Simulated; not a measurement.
## CaLa2S4 (I-42d): the host for defect calculations

Aim: the runs on the perfect crystal CaLa2S4 (I-42d) that a defect calculation needs first.

Calculated with an electronic-structure code; plane-wave PAW DFT, PBEsol; relaxation of the defect-free supercell in its symmetry, in the first sound run; inputs show where later runs differ.

This is a report of a sequence of runs, with most program output left out.

**1. Starting point**

The cell holds 56 atoms: 8 Ca, 16 La and 32 S. Its edges and angles: a = 12.120 Å, b = 12.120 Å, c = 12.088 Å, α = 60.1°, β = 60.1°, γ = 59.8°.

**2. Defect free supercell relaxed in its symmetry**

This cell, the one that will hold the defects, is built from the relaxed host. Its coarser k-points can move the atoms a little, so it is relaxed from the symmetric sites, as the reference for the test of stability.

pristine.symmetric/input.yaml

```yaml
crystal:
  lattice:
    - [0.0, 8.5472905658, 8.5929381316]
    - [8.5472905658, 0.0, 8.5929381316]
    - [8.5472905658, 8.5472905658, 0.0]
  atoms:
    - { symbol: Ca, position: [0.0, 0.0, 0.0] }
    - { symbol: Ca, position: [0.25, 0.25, 0.25] }
    - { symbol: Ca, position: [0.5, 0.5, 0.5] }
    - { symbol: Ca, position: [0.75, 0.75, 0.75] }
    - { symbol: Ca, position: [0.125, 0.625, 0.875] }
    - { symbol: Ca, position: [0.375, 0.875, 0.125] }
    - { symbol: Ca, position: [0.625, 0.125, 0.375] }
    - { symbol: Ca, position: [0.875, 0.375, 0.625] }
[... 44 atom lines left out ...]
    - { symbol: S, position: [0.026317061, 0.774241528, 0.651121549] }
    - { symbol: S, position: [0.276317061, 0.024241528, 0.901121549] }
    - { symbol: S, position: [0.526317061, 0.274241528, 0.151121549] }
    - { symbol: S, position: [0.776317061, 0.524241528, 0.401121549] }
basis:
  ecutwfc: 420
  xc_grid: 2
hamiltonian:
  xc: pbesol
kpoints:
  mp_grid: { grid: [1, 1, 1] }
scf:
  occupations: { method: fermi_dirac, width: 0.01 }
  max_iter: 100
  lower_state_search: "off"
output:
  forces: true
relax:
  f_tol: 0.015
  max_steps: 60
  escape_saddle: false
checkpoint:
  write: "../pristine.symmetric.run"
  compress: false
  write_wavefunctions: false
  write_every: 100000
```

Started as:

```bash
$ dft run input.yaml --threads 8 --pin off --max-ram 17899MiB --backend cpu --events-out ev --progress --plain --runs-dir out
```

The job ended after 6.4 s (8 threads of Arm Neoverse V2, shared host; peak memory 1.6 GiB; 45 s of CPU time).

Step by step:

```csv
step,energy less that of the first step (eV),largest force component (eV/Å)
1,0.0000,0.0205
2,-0.0051,0.0119
```

The run keeps the 32 symmetry operations that it works with, so distortions that break them were not tested.

The atoms that moved most (Å):

```csv
atom,dx,dy,dz,length
S43,-0.006,0.007,0.006,0.010
S44,-0.006,0.007,0.006,0.010
S36,0.007,-0.006,0.006,0.010
S35,0.007,-0.006,0.006,0.010
S52,-0.007,0.006,0.006,0.010
S53,-0.006,-0.007,-0.006,0.010
S46,0.006,-0.007,0.006,0.010
S51,-0.007,0.006,0.006,0.010
```

From the first step to the last the energy fell by 0.005 eV, and the largest move was 0.010 Å (S43 and 31 other atoms alike).

**3. Defect free supercell relaxed from displaced atoms**

This step: plane-wave PAW DFT, PBEsol; relaxation of the defect-free supercell from random displacements, a test of the host's stability.

pristine.rattled/input.yaml, as its differences from pristine.symmetric/input.yaml of step 2:

```diff
@@ -77,6 +77,6 @@
   f_tol: 0.015
-  max_steps: 60
-  escape_saddle: false
+  max_steps: 120
+  random_displacement: { amplitude: 0.06, seed: 3813 }
 checkpoint:
-  write: "../pristine.symmetric.run"
+  write: "../pristine.rattled.run"
   compress: false
```

The job ended after 14 s (8 threads; peak memory 1.6 GiB; 1.7 min of CPU time).

Relaxation path:

```csv
step,energy less that of the first step (eV),largest force component (eV/Å)
1,0.0000,0.6858
2,0.7476,1.2865
3,-0.6472,0.0390
4,-0.6506,0.0037
```

Relaxation step 2 was tried and not accepted.

The relaxation ends 12 meV an atom lower than the displaced start, with a largest force component of 0.0037 eV/Å.

**4. Host on a dense mesh**

This step: plane-wave PAW DFT, PBEsol; single point of the defect-free host, a test of the k-point sampling.

System of this step: CaLa2S4 (I-42d). The structure is tetragonal, space group I-42d (No. 122). Conventional cell: a = 8.547 Å, b = 8.547 Å, c = 8.593 Å, α = 90.00°, β = 90.00°, γ = 90.00°. Nearest to Ca lie 8 S at 2.86 to 3.06 Å. La has 8 S at 2.88 to 3.09 Å nearest. Nearest to S lie 2 Ca at 2.86 to 3.06 Å and 4 La at 2.88 to 3.09 Å. Farther neighbours and most contacts between anions are not listed.

dense/input.yaml

```yaml
crystal:
  lattice:
    - [-4.2736452829, 4.2736452829, 4.2964690658]
    - [4.2736452829, -4.2736452829, 4.2964690658]
    - [4.2736452829, 4.2736452829, -4.2964690658]
  atoms:
    - { symbol: Ca, position: [0.0, 0.0, 0.0] }
    - { symbol: Ca, position: [0.75, 0.25, 0.5] }
    - { symbol: La, position: [0.875, 0.4955678085, 0.1205678085] }
    - { symbol: La, position: [0.5044321915, 0.625, 0.3794321915] }
    - { symbol: La, position: [0.375, 0.7544321915, 0.8794321915] }
    - { symbol: La, position: [0.2455678085, 0.125, 0.6205678085] }
    - { symbol: S, position: [0.1231199789, 0.375195512, 0.897198313] }
    - { symbol: S, position: [0.125195512, 0.3731199789, 0.397198313] }
    - { symbol: S, position: [0.624804488, 0.522002801, 0.747924467] }
    - { symbol: S, position: [0.9759216659, 0.727997199, 0.602801687] }
    - { symbol: S, position: [0.272002801, 0.874804488, 0.247924467] }
    - { symbol: S, position: [0.6268800211, 0.0240783341, 0.752075533] }
    - { symbol: S, position: [0.7740783341, 0.8768800211, 0.252075533] }
    - { symbol: S, position: [0.477997199, 0.2259216659, 0.102801687] }
basis:
  ecutwfc: 420
  xc_grid: 2
hamiltonian:
  xc: pbesol
kpoints:
  mp_grid: { grid: [5, 5, 5] }
scf:
  occupations: { method: fermi_dirac, width: 0.01 }
  max_iter: 100
  lower_state_search: "off"
checkpoint:
  write: "../dense.run"
  compress: false
  write_wavefunctions: false
  write_every: 100000
```

Wall time 4.1 s (8 threads); peak memory 1.3 GiB.

**5. Defect free supercell at the zone centre**

The supercell is run at the zone centre, to see how far that sampling misses the dense mesh.

System of this step: CaLa2S4 (I-42d). The cell holds 56 atoms: 8 Ca, 16 La and 32 S. Cell: a = 12.120 Å, b = 12.120 Å, c = 12.088 Å, α = 60.1°, β = 60.1°, γ = 59.8°.

pristine.sampling_gamma/input.yaml, as its differences from pristine.rattled/input.yaml of step 3:

```diff
@@ -73,10 +73,4 @@
   lower_state_search: "off"
-output:
-  forces: true
-relax:
-  f_tol: 0.015
-  max_steps: 120
-  random_displacement: { amplitude: 0.06, seed: 3813 }
 checkpoint:
-  write: "../pristine.rattled.run"
+  write: "../pristine.sampling_gamma.run"
   compress: false
```

Wall time 3.4 s (8 threads); peak memory 1.6 GiB.

**6. Defect free supercell at the quarter point**

The supercell is run at one point off the zone centre, to see how far that sampling misses the dense mesh.

pristine.sampling_quarter/input.yaml, as its differences from pristine.sampling_gamma/input.yaml of step 5:

```diff
@@ -68,3 +68,3 @@
 kpoints:
-  mp_grid: { grid: [1, 1, 1] }
+  mp_grid: { grid: [1, 1, 1], shift: [0.25, 0.25, 0.25] }
 scf:
@@ -74,3 +74,3 @@
 checkpoint:
-  write: "../pristine.sampling_gamma.run"
+  write: "../pristine.sampling_quarter.run"
   compress: false
```

Elapsed: 6.8 s, on 8 threads; peak memory 2.3 GiB; 50 s of CPU time.

**7. Outcome**

```json
{"supercell relaxed in its symmetry less the displaced and relaxed one": "0.000 eV", "energy an atom at the zone centre alone less that on the dense mesh": "0.010 eV", "energy an atom at one point at (¼, ¼, ¼) less that on the dense mesh": "0.004 eV"}
```

**Reading.** Step 3: The energy fell by 0.651 eV from the randomly displaced start; against the sites as typed, S45 ends farthest off, by 0.01 Å, once the mean shift is taken out. The displaced cell ends within 0.01 eV of the symmetric one relaxed in its symmetry, so no lower structure shows in this supercell. All at zero temperature.

[Logs are printed without paths, hosts, clocks, repeated set-up lines and the standing remarks that a program may print on its own settings, such as how far it seeks lower states.]

[Hosts, paths, dates, database ids (printed as entryN), source tags and the programs' standing remarks are cut or masked in the printed files.]

[Runs of the host that timed out are not shown.]

[For some hosts the program warned that the k-mesh of the response run may be too coarse for force constants and the static dielectric constant; such warnings are not always shown.]
